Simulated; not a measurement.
# Calculated records

Doping ScBi (Fm-3m) with electrons and holes. It takes space group Fm-3m (No. 225, cubic). Conventional cell: a = 5.941 Å, b = 5.941 Å, c = 5.941 Å, α = 90.00°, β = 90.00°, γ = 90.00°. Nearest to Sc lie 6 Bi at 2.97 Å. Nearest to Bi lie 6 Sc at 2.97 Å. Farther neighbours are not listed. The calculation used DFT PBEsol, scalar-relativistic, plane waves, PAW; PAW set soft_1, with cutoff 420 eV, 6×6×6 k-mesh, Methfessel-Paxton occupations, smearing width 0.2 eV, 12×12×12 scattering mesh, 2×2×2 q-mesh, PAW set soft 1 in one of its runs. The run is PBEsol, q 2×2×2, k 6×6×6, scattering 12×12×12, the coupling constant λ is 0.118 and the log mean phonon energy ħω_log is 13.8 meV. The states at the Fermi level are 0.191 states/eV/spin/cell and the resistivity at 300 K is 20.4 μΩ cm. The Drude plasma energy is 2.70 eV and the resistivity times mean free path is 43.5 × 10⁻¹⁶ Ω m². The Hall coefficient at 300 K is 62 × 10⁻¹¹ m³/C and the change between its two finest scattering meshes is λ 8 %, resistivity at 300 K 44 %. The time of that run is 25 s, the -0.4 electrons a cell: N(E_F), λ, ρ(300 K) are 0.452 states/eV a spin, 0.364, 30.8 μΩ cm and the -0.2 electrons a cell: N(E_F), λ, ρ(300 K) are 0.237 states/eV a spin, 0.170, 21.7 μΩ cm. The -0.1 electrons a cell: N(E_F), λ, ρ(300 K) are 0.183 states/eV a spin, 0.118, 19.1 μΩ cm and the +0 electrons a cell: N(E_F), λ, ρ(300 K) are 0.191 states/eV a spin, 0.118, 20.4 μΩ cm. The +0.1 electrons a cell: N(E_F), λ, ρ(300 K) are 0.246 states/eV a spin, 0.146, 22.0 μΩ cm. The +0.2 electrons a cell: N(E_F), λ, ρ(300 K) are 0.319 states/eV a spin, 0.191, 24.0 μΩ cm and the +0.4 electrons a cell: N(E_F), λ, ρ(300 K) are 0.484 states/eV a spin, 0.298, 29.7 μΩ cm. It took 9 runs, 3.2 min in all on 4 threads of Arm Neoverse V2, shared host (the runs of this entry). Over the 7 runs that ended, ρ(300 K) of ScBi (Fm-3m) spans 19.1 to 30.8 μΩ cm and λ 0.118 to 0.364; the run with 0.4 holes added a cell on a uniform background lies farthest from the median resistivity of 22.0 (+40 %). λ rises and falls with the density of states across the fillings, though the phonons change too. The resistivity is not converged: the component that moves most changes by 44 % between the two finest meshes at 300 K. No spin–orbit coupling, which matters for Bi. The cell is held at the neutral lattice, and the background stands in for dopants, which would also scatter. In the run quoted no mode is imaginary at the wavevectors of the 2×2×2 mesh; wavevectors off that mesh are interpolated. Only scattering by harmonic phonons counts; impurities, grain boundaries and thermal expansion are left out.

```xyz
2
Lattice="0.0000 2.9705 2.9705 2.9705 0.0000 2.9705 2.9705 2.9705 0.0000" Properties=species:S:1:pos:R:3 pbc="T T T"
Sc    2.9705    2.9705    2.9705
Bi    0.0000    0.0000    0.0000
```

[Logs are printed without paths, hosts, clocks, repeated set-up lines and the standing remarks that a program may print on its own settings, such as how far it seeks lower states.]

[Hosts, paths, dates, database ids (printed as entryN), source tags and the programs' standing remarks are cut or masked in the printed files.]
